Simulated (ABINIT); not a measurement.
# SnSe2 (P-3m1): bands and cutoff in G0W0 with ABINIT, part 2 of 2

Wanted: a converged G0W0 gap of SnSe2 (P-3m1), or an estimate of the limit.

ABINIT 10.8.3; PBE and many-body steps on it, plane waves. Known limits of the many-body steps: not at the basis limit; no spin-orbit coupling; coarse k mesh.

So far. Step 3 (Screening, 3×3×2 mesh, 135 bands, screening to 93.3 eV): Local fields lower ε∞ by 12 %. On a Γ-centred mesh this coarse the value itself is usually too large, while a short band sum pulls it down. Step 4 (135 bands, 93.3 eV): The gap on the mesh goes from 1.10 eV to 1.66 eV, a correction of +0.56 eV.

**6. 187 bands, 123.5 eV**

This step: G0W0 on PBE, plane waves, norm-conserving pseudopotentials.

Input file run.abi:

```
acell 3*1.0 Angstrom
rprim 
  3.810999999987 0.000000000003 0.000000000000
  -1.905499999996 3.300422813810 0.000000000000
  0.000000000000 0.000000000000 6.136000000000
ntypat 2
znucl 50 34
natom 3
typat 1 2 2
xred 
  0.000000000000 0.000000000000 0.000000000000
  0.333333333333 0.666666666667 0.249000000000
  0.666666666667 0.333333333333 0.751000000000
pp_dirpath "pseudos"
pseudos "Sn.upf, Se.upf"
ecut 48
ngkpt 3 3 2
nshiftk 1
shiftk 0 0 0
kptopt 1
chksymbreak 0
istwfk *1
occopt 1
irdwfk 1
optdriver 4
nband 187
gwcalctyp 0
ecutsigx 48
symsigma 1
nkptgw 2
kptgw 
  0.0000000000 0.0000000000 0.0000000000
  0.0000000000 0.0000000000 0.5000000000
bdgw 
  33 37
  34 37
ecuteps 4.54
irdscr 1
ppmodel 1
indata_prefix "in"
outdata_prefix "out"
tmpdata_prefix "tmp"
```

Started as:

```sh
$ OMP_NUM_THREADS=1 mpirun -n 8 abinit run.abi > log
```

Numbers of over 12 decimals in the logs are rounded to 6 here.

Output:

```text
.Version 10.8.3 of ABINIT. v10.8.2 released Aug 2026.

 Symmetries : space group P-3 m 1 (#164); Bravais hP (primitive hexag.)
[... echo of the input left out ...]
== DATASET  1 ==================================================================
-   mpi_nproc: 8, omp_nthreads: 1 (-1 if OMP is not activated)

--- !DatasetInfo
iteration_state: {dtset: 1, }
dimensions: {natom: 3, nkpt: 6, mband: 187, nsppol: 1, nspinor: 1, nspden: 1, mpw: 8305, }
cutoff_energies: {ecut:  48.0, pawecutdg:  -1.0, }
electrons: {nelect:   7.00000000E+01, charge:   0.00000000E+00, occopt:   1.00000000E+00, tsmear:   1.00000000E-02, }

 SIGMA: Calculation of the GW corrections

 Based on a program developped by R.W. Godby, V. Olevano, G. Onida, and L. Reining.
 Incorporated in ABINIT by V. Olevano, G.-M. Rignanese, and M. Torrent.
.Using double precision arithmetic ; gwpc =  8

[... cell and pseudopotentials left out ...]
--------------------------------------------------------------------------------

 ==== K-mesh for the wavefunctions ====
 Number of points in the irreducible wedge :     6
[... list of points left out ...]
 Together with 12 symmetry operations and time-reversal symmetry
 yields    18 points in the full Brillouin Zone.

 ==== Q-mesh for screening function ====
 Number of points in the irreducible wedge :     6
[... list of points left out ...]
 Together with 12 symmetry operations and time-reversal symmetry
 yields    18 points in the full Brillouin Zone.

 vcoul_init : cutoff-mode = AUXILIARY_FUNCTION
 q-points for optical limit:   1
     1)      0.000010    0.000020    0.000030
 setmesh: FFT mesh size selected  =    40x   40x   75
          total number of points  =       120000

 Number of electrons calculated from density =   70.0000; Expected =   70.0000
[...]
number of omega for Sigma on real axis              0
 max omega for Sigma on real axis  [eV]           0.00
 zcut for avoiding poles [eV]                     0.10

 EPSILON^-1 parameters (SCR file):
 dimension of the eps^-1 matrix on file            245
 dimension of the eps^-1 matrix used               245
 number of plane-waves for wavefunctions          8305
 number of bands                                   187
 number of q-points in IBZ                           6
 number of frequencies                               2
 number of real frequencies                          1
 number of imag frequencies                          1

 matrix elements of self-energy operator (all in [eV])

 Perturbative Calculation

--- !SelfEnergy_ee
iteration_state: {dtset: 1, }
kpoint     : [   0.000,    0.000,    0.000, ]
spin       : 1
KS_gap     :    1.100
QP_gap     :    1.687
Delta_QP_KS:    0.587
data: !SigmaeeData |
     Band     E0 <VxcDFT>   SigX SigC(E0)      Z dSigC/dE  Sig(E)    E-E0       E
       33   5.249 -14.622 -16.811   1.856   0.788  -0.269 -14.885  -0.263   4.987
       34   5.249 -14.622 -16.811   1.856   0.788  -0.269 -14.885  -0.263   4.987
       35   5.637 -14.683 -16.739   1.725   0.792  -0.263 -14.945  -0.262   5.375
[...]
--- !SelfEnergy_ee
iteration_state: {dtset: 1, }
kpoint     : [   0.000,    0.000,    0.500, ]
spin       : 1
KS_gap     :    2.690
QP_gap     :    3.413
Delta_QP_KS:    0.722
data: !SigmaeeData |
     Band     E0 <VxcDFT>   SigX SigC(E0)      Z dSigC/dE  Sig(E)    E-E0       E
[...]
36   8.093 -14.652 -10.441  -3.620   0.801  -0.249 -14.178   0.473   8.566
       37   8.570 -11.761  -7.309  -4.211   0.815  -0.227 -11.565   0.197   8.767

== END DATASET(S) ==============================================================
================================================================================

 -outvars: echo values of variables after computation  --------
           etotal      0.0000000000E+00
            nband         187
             nkpt           6
          spgroup         164
 [... the other variables as echoed above ...]

 Calculation completed.
```

Run time: 6.8 s. Hardware: 8 MPI ranks of Arm Neoverse V2, shared host; peak memory 1.7 GiB; 53 s of CPU time.

This step gave:

```yaml
g0w0_gap_on_the_points_computed: 1.687 eV
starting_gap_on_the_mesh: 1.100 eV
k_of_the_valence_top: 0, 0, 0
k_of_the_conduction_bottom: 0, 0, 0
z_at_the_valence_top: 0.792
z_at_the_conduction_bottom: 0.809
least_direct_g0w0_gap_on_the_computed_points: 1.687 eV
```

Against G0W0 in ABINIT (3×3×2 mesh, 135 bands, screening to 93.3 eV, Godby-Needs plasmon pole), the gap moves by +0.026 eV.

**7. Screening, 3×3×2 mesh, 269 bands, screening to 164.9 eV**

This step: RPA screening on PBE, plane waves, norm-conserving pseudopotentials.

run.abi, as its differences from that of step 6:

```diff
@@ -24,17 +24,8 @@
 irdwfk 1
-optdriver 4
-nband 187
-gwcalctyp 0
-ecutsigx 48
-symsigma 1
-nkptgw 2
-kptgw 
-  0.0000000000 0.0000000000 0.0000000000
-  0.0000000000 0.0000000000 0.5000000000
-bdgw 
-  33 37
-  34 37
-ecuteps 4.54
-irdscr 1
-ppmodel 1
+optdriver 3
+nband 269
+ecuteps 6.06
+inclvkb 2
+awtr 1
+symchi 1
 indata_prefix "in"
```

Output:

```text
.Version 10.8.3 of ABINIT. v10.8.2 released Aug 2026.

 Symmetries : space group P-3 m 1 (#164); Bravais hP (primitive hexag.)
[... echo of the input left out ...]
== DATASET  1 ==================================================================
-   mpi_nproc: 8, omp_nthreads: 1 (-1 if OMP is not activated)

--- !DatasetInfo
iteration_state: {dtset: 1, }
dimensions: {natom: 3, nkpt: 6, mband: 269, nsppol: 1, nspinor: 1, nspden: 1, mpw: 8305, }
cutoff_energies: {ecut:  48.0, pawecutdg:  -1.0, }
[...]
--------------------------------------------------------------------------------
[... chi0 elements left out ...]
 For q-point:  0.000010 0.000020 0.000030
  dielectric constant =  19.5735
  dielectric constant without local fields =  22.2876

  Average fulfillment of the sum rule on Im[epsilon] for q-point    1 :     55.20  [%]
[... wings left out ...]
  q-point number  2        q = ( 0.333333, 0.000000, 0.000000) [r.l.u.]
--------------------------------------------------------------------------------
[... chi0 elements left out ...]
  Average fulfillment of the sum rule on Im[epsilon] for q-point    2 :     57.93  [%]

 [... 4 further q-points ...]
```

It took 78 s on 8 MPI ranks; peak memory 2.9 GiB.

Numbers from this step:

```
ε∞ with local fields, on this mesh, along the program's q direction : 19.57
the same without local fields                                       : 22.29
plasma frequency                                                    : 35.36 eV
plane waves in the screening matrix                                 : 373
```

**8. 269 bands, 164.9 eV**

This step: G0W0 on PBE, plane waves, norm-conserving pseudopotentials.

run.abi, as its differences from that of step 7:

```diff
@@ -24,8 +24,17 @@
 irdwfk 1
-optdriver 3
+optdriver 4
 nband 269
+gwcalctyp 0
+ecutsigx 48
+symsigma 1
+nkptgw 2
+kptgw 
+  0.0000000000 0.0000000000 0.0000000000
+  0.0000000000 0.0000000000 0.5000000000
+bdgw 
+  33 37
+  34 37
 ecuteps 6.06
-inclvkb 2
-awtr 1
-symchi 1
+irdscr 1
+ppmodel 1
 indata_prefix "in"
```

Output:

```text
.Version 10.8.3 of ABINIT. v10.8.2 released Aug 2026.

 Symmetries : space group P-3 m 1 (#164); Bravais hP (primitive hexag.)
[... echo of the input left out ...]
== DATASET  1 ==================================================================
-   mpi_nproc: 8, omp_nthreads: 1 (-1 if OMP is not activated)

--- !DatasetInfo
iteration_state: {dtset: 1, }
dimensions: {natom: 3, nkpt: 6, mband: 269, nsppol: 1, nspinor: 1, nspden: 1, mpw: 8305, }
cutoff_energies: {ecut:  48.0, pawecutdg:  -1.0, }
[...]
Band     E0 <VxcDFT>   SigX SigC(E0)      Z dSigC/dE  Sig(E)    E-E0       E
[...]
36   8.093 -14.652 -10.441  -3.797   0.801  -0.248 -14.320   0.332   8.425
       37   8.570 -11.761  -7.309  -4.324   0.814  -0.229 -11.657   0.105   8.675

== END DATASET(S) ==============================================================
================================================================================

 -outvars: echo values of variables after computation  --------
           etotal      0.0000000000E+00
            nband         269
             nkpt           6
          spgroup         164
 [... the other variables as echoed above ...]

 Calculation completed.
```

The job ended after 14 s (8 MPI ranks; peak memory 2.2 GiB).

Numbers from this step:

- G0W0 gap on the points computed: 1.699 eV
- starting gap on the mesh: 1.100 eV
- k of the valence top: 0, 0, 0
- k of the conduction bottom: 0, 0, 0
- least direct G0W0 gap on the computed points: 1.699 eV

Against G0W0 in ABINIT (3×3×2 mesh, 187 bands, screening to 123.5 eV, Godby-Needs plasmon pole), the gap moves by +0.012 eV.

**9. Screening, 3×3×2 mesh, 382 bands, screening to 214.4 eV**

This step: RPA screening on PBE, plane waves, norm-conserving pseudopotentials.

run.abi, as its differences from that of step 8:

```diff
@@ -24,17 +24,8 @@
 irdwfk 1
-optdriver 4
-nband 269
-gwcalctyp 0
-ecutsigx 48
-symsigma 1
-nkptgw 2
-kptgw 
-  0.0000000000 0.0000000000 0.0000000000
-  0.0000000000 0.0000000000 0.5000000000
-bdgw 
-  33 37
-  34 37
-ecuteps 6.06
-irdscr 1
-ppmodel 1
+optdriver 3
+nband 382
+ecuteps 7.88
+inclvkb 2
+awtr 1
+symchi 1
 indata_prefix "in"
```

Output:

```text
.Version 10.8.3 of ABINIT. v10.8.2 released Aug 2026.

 Symmetries : space group P-3 m 1 (#164); Bravais hP (primitive hexag.)
[... echo of the input left out ...]
== DATASET  1 ==================================================================
-   mpi_nproc: 8, omp_nthreads: 1 (-1 if OMP is not activated)

--- !DatasetInfo
iteration_state: {dtset: 1, }
dimensions: {natom: 3, nkpt: 6, mband: 382, nsppol: 1, nspinor: 1, nspden: 1, mpw: 8305, }
cutoff_energies: {ecut:  48.0, pawecutdg:  -1.0, }
[...]
--------------------------------------------------------------------------------
[... chi0 elements left out ...]
 For q-point:  0.000010 0.000020 0.000030
  dielectric constant =  19.5792
  dielectric constant without local fields =  22.2917

  Average fulfillment of the sum rule on Im[epsilon] for q-point    1 :     65.00  [%]
[... wings left out ...]
  q-point number  2        q = ( 0.333333, 0.000000, 0.000000) [r.l.u.]
--------------------------------------------------------------------------------
[... chi0 elements left out ...]
  Average fulfillment of the sum rule on Im[epsilon] for q-point    2 :     67.76  [%]

 [... 4 further q-points ...]
```

Run time: 2.7 min. Hardware: 8 MPI ranks; peak memory 3.6 GiB; 22 min of CPU time.

Numbers from this step:

```yaml
eps_infinity_with_local_fields_on_this_mesh_along_the_program_s_q_direction: 19.58
the_same_without_local_fields: 22.29
plasma_frequency: 35.36 eV
plane_waves_in_the_screening_matrix: 549
```

**10. 382 bands, 214.4 eV**

This step: G0W0 on PBE, plane waves, norm-conserving pseudopotentials.

run.abi, as its differences from that of step 9:

```diff
@@ -24,8 +24,17 @@
 irdwfk 1
-optdriver 3
+optdriver 4
 nband 382
+gwcalctyp 0
+ecutsigx 48
+symsigma 1
+nkptgw 2
+kptgw 
+  0.0000000000 0.0000000000 0.0000000000
+  0.0000000000 0.0000000000 0.5000000000
+bdgw 
+  33 37
+  34 37
 ecuteps 7.88
-inclvkb 2
-awtr 1
-symchi 1
+irdscr 1
+ppmodel 1
 indata_prefix "in"
```

Output:

```text
.Version 10.8.3 of ABINIT. v10.8.2 released Aug 2026.

 Symmetries : space group P-3 m 1 (#164); Bravais hP (primitive hexag.)
[... echo of the input left out ...]
== DATASET  1 ==================================================================
-   mpi_nproc: 8, omp_nthreads: 1 (-1 if OMP is not activated)

--- !DatasetInfo
iteration_state: {dtset: 1, }
dimensions: {natom: 3, nkpt: 6, mband: 382, nsppol: 1, nspinor: 1, nspden: 1, mpw: 8305, }
cutoff_energies: {ecut:  48.0, pawecutdg:  -1.0, }
[...]
Band     E0 <VxcDFT>   SigX SigC(E0)      Z dSigC/dE  Sig(E)    E-E0       E
[...]
36   8.093 -14.652 -10.441  -3.915   0.801  -0.249 -14.415   0.237   8.330
       37   8.570 -11.761  -7.309  -4.407   0.815  -0.228 -11.724   0.037   8.607

== END DATASET(S) ==============================================================
================================================================================

 -outvars: echo values of variables after computation  --------
           etotal      0.0000000000E+00
            nband         382
             nkpt           6
          spgroup         164
 [... the other variables as echoed above ...]

 Calculation completed.
```

Elapsed: 35 s, on 8 MPI ranks; peak memory 3.3 GiB.

This step gave:

```
G0W0 gap on the points computed              : 1.705 eV
starting gap on the mesh                     : 1.100 eV
k of the valence top                         : 0, 0, 0
k of the conduction bottom                   : 0, 0, 0
least direct G0W0 gap on the computed points : 1.705 eV
```

Against G0W0 in ABINIT (3×3×2 mesh, 269 bands, screening to 164.9 eV, Godby-Needs plasmon pole), the gap moves by +0.006 eV.

**11. Screening, 3×3×2 mesh, 539 bands, screening to 274.8 eV**

This step: RPA screening on PBE, plane waves, norm-conserving pseudopotentials.

run.abi, as its differences from that of step 10:

```diff
@@ -24,17 +24,8 @@
 irdwfk 1
-optdriver 4
-nband 382
-gwcalctyp 0
-ecutsigx 48
-symsigma 1
-nkptgw 2
-kptgw 
-  0.0000000000 0.0000000000 0.0000000000
-  0.0000000000 0.0000000000 0.5000000000
-bdgw 
-  33 37
-  34 37
-ecuteps 7.88
-irdscr 1
-ppmodel 1
+optdriver 3
+nband 539
+ecuteps 10.1
+inclvkb 2
+awtr 1
+symchi 1
 indata_prefix "in"
```

Output:

```text
.Version 10.8.3 of ABINIT. v10.8.2 released Aug 2026.

 Symmetries : space group P-3 m 1 (#164); Bravais hP (primitive hexag.)
[... echo of the input left out ...]
== DATASET  1 ==================================================================
-   mpi_nproc: 8, omp_nthreads: 1 (-1 if OMP is not activated)

--- !DatasetInfo
iteration_state: {dtset: 1, }
dimensions: {natom: 3, nkpt: 6, mband: 539, nsppol: 1, nspinor: 1, nspden: 1, mpw: 8305, }
cutoff_energies: {ecut:  48.0, pawecutdg:  -1.0, }
[...]
--------------------------------------------------------------------------------
[... chi0 elements left out ...]
 For q-point:  0.000010 0.000020 0.000030
  dielectric constant =  19.5797
  dielectric constant without local fields =  22.2945

  Average fulfillment of the sum rule on Im[epsilon] for q-point    1 :     75.23  [%]
[... wings left out ...]
  q-point number  2        q = ( 0.333333, 0.000000, 0.000000) [r.l.u.]
--------------------------------------------------------------------------------
[... chi0 elements left out ...]
  Average fulfillment of the sum rule on Im[epsilon] for q-point    2 :     77.88  [%]

 [... 4 further q-points ...]
```

Elapsed: 5.9 min, on 8 MPI ranks; peak memory 5.1 GiB; 47 min of CPU time.

This step gave:

```
ε∞ with local fields, on this mesh, along the program's q direction : 19.58
the same without local fields                                       : 22.29
plasma frequency                                                    : 35.36 eV
plane waves in the screening matrix                                 : 785
```

**12. 539 bands, 274.8 eV**

This step: G0W0 on PBE, plane waves, norm-conserving pseudopotentials.

run.abi, as its differences from that of step 11:

```diff
@@ -24,8 +24,17 @@
 irdwfk 1
-optdriver 3
+optdriver 4
 nband 539
+gwcalctyp 0
+ecutsigx 48
+symsigma 1
+nkptgw 2
+kptgw 
+  0.0000000000 0.0000000000 0.0000000000
+  0.0000000000 0.0000000000 0.5000000000
+bdgw 
+  33 37
+  34 37
 ecuteps 10.1
-inclvkb 2
-awtr 1
-symchi 1
+irdscr 1
+ppmodel 1
 indata_prefix "in"
```

Output:

```text
.Version 10.8.3 of ABINIT. v10.8.2 released Aug 2026.

 Symmetries : space group P-3 m 1 (#164); Bravais hP (primitive hexag.)
[... echo of the input left out ...]
== DATASET  1 ==================================================================
-   mpi_nproc: 8, omp_nthreads: 1 (-1 if OMP is not activated)

--- !DatasetInfo
iteration_state: {dtset: 1, }
dimensions: {natom: 3, nkpt: 6, mband: 539, nsppol: 1, nspinor: 1, nspden: 1, mpw: 8305, }
cutoff_energies: {ecut:  48.0, pawecutdg:  -1.0, }
[...]
Band     E0 <VxcDFT>   SigX SigC(E0)      Z dSigC/dE  Sig(E)    E-E0       E
[...]
36   8.093 -14.652 -10.441  -4.005   0.802  -0.248 -14.486   0.166   8.259
       37   8.570 -11.761  -7.309  -4.462   0.815  -0.228 -11.769  -0.007   8.563

== END DATASET(S) ==============================================================
================================================================================

 -outvars: echo values of variables after computation  --------
           etotal      0.0000000000E+00
            nband         539
             nkpt           6
          spgroup         164
 [... the other variables as echoed above ...]

 Calculation completed.
```

Wall time 94 s (8 MPI ranks); peak memory 5.5 GiB; 12 min of CPU time.

Numbers from this step:

* G0W0 gap on the points computed: 1.708 eV
* starting gap on the mesh: 1.100 eV
* k of the valence top: 0, 0, 0
* k of the conduction bottom: 0, 0, 0
* least direct G0W0 gap on the computed points: 1.708 eV

Against G0W0 in ABINIT (3×3×2 mesh, 382 bands, screening to 214.4 eV, Godby-Needs plasmon pole), the gap moves by +0.003 eV.

**13. Side by side**

Times are wall times on 8 MPI ranks of Arm Neoverse V2, shared host, good to a factor of about two. A run's time includes the screening step that it read.

| run | mesh | bands | screening cutoff (eV) | DFT gap (eV) | gap on the mesh (eV) | direct (eV) | ε∞ used | time |
| --- | --- | --- | --- | --- | --- | --- | --- | --- |
| 135 bands, 93.3 eV | 3×3×2 | 135 | 93.3 | 1.100 | 1.661 | 1.661 | 19.55 | 28 s |
| 187 bands, 123.5 eV | 3×3×2 | 187 | 123.5 | 1.100 | 1.687 | 1.687 | 19.56 | 44 s |
| 269 bands, 164.9 eV | 3×3×2 | 269 | 164.9 | 1.100 | 1.699 | 1.699 | 19.57 | 92 s |
| 382 bands, 214.4 eV | 3×3×2 | 382 | 214.4 | 1.100 | 1.705 | 1.705 | 19.58 | 3.3 min |
| 539 bands, 274.8 eV | 3×3×2 | 539 | 274.8 | 1.100 | 1.708 | 1.708 | 19.58 | 7.5 min |

**14. What came out**

```yaml
135_bands_93p3_ev: 1.661 eV
187_bands_123p5_ev: 1.687 eV
269_bands_164p9_ev: 1.699 eV
382_bands_214p4_ev: 1.705 eV
539_bands_274p8_ev: 1.708 eV
known_limits: not at the basis limit; no spin-orbit coupling; coarse k mesh
```

What this shows: From the first rung to the last the gap moves by +0.05 eV for 16 times the time. In the G0W0 runs levels were corrected at 2 k points alone, so a gap called «on the mesh» is the least over those, and an edge elsewhere would be missed. A denser mesh or path gives a starting gap of 0.75 eV: the GW mesh misses a band edge, so its gaps are not the fundamental one. The 3×3×2 mesh is coarse for this cell, which bears on the long-range parts of exchange and screening. The many-body steps are scalar-relativistic: spin-orbit coupling is not in them.

[Paths, hosts, dates, memory and timing lines, banners, echoed tables and standing remarks are left out of the program output.]

[Logs are printed without paths, hosts, clocks, repeated set-up lines and the standing remarks that a program may print on its own settings, such as how far it seeks lower states.]

[Runs of the session that timed out or met a known fault of the program may be left out.]

[Hosts, paths, dates, database ids (printed as entryN), source tags and the programs' standing remarks are cut or masked in the printed files.]

[G0W0 gaps are taken among the corrected bands and points alone; a level outside them can change the order at an edge.]

[Where the unnamed code stands beside ABINIT at settings called matched, ABINIT's density can come from a denser mesh and the files from another edition; pairs whose starting gaps differed by over 0.03 eV were left out, so agreement reads better than it is.]
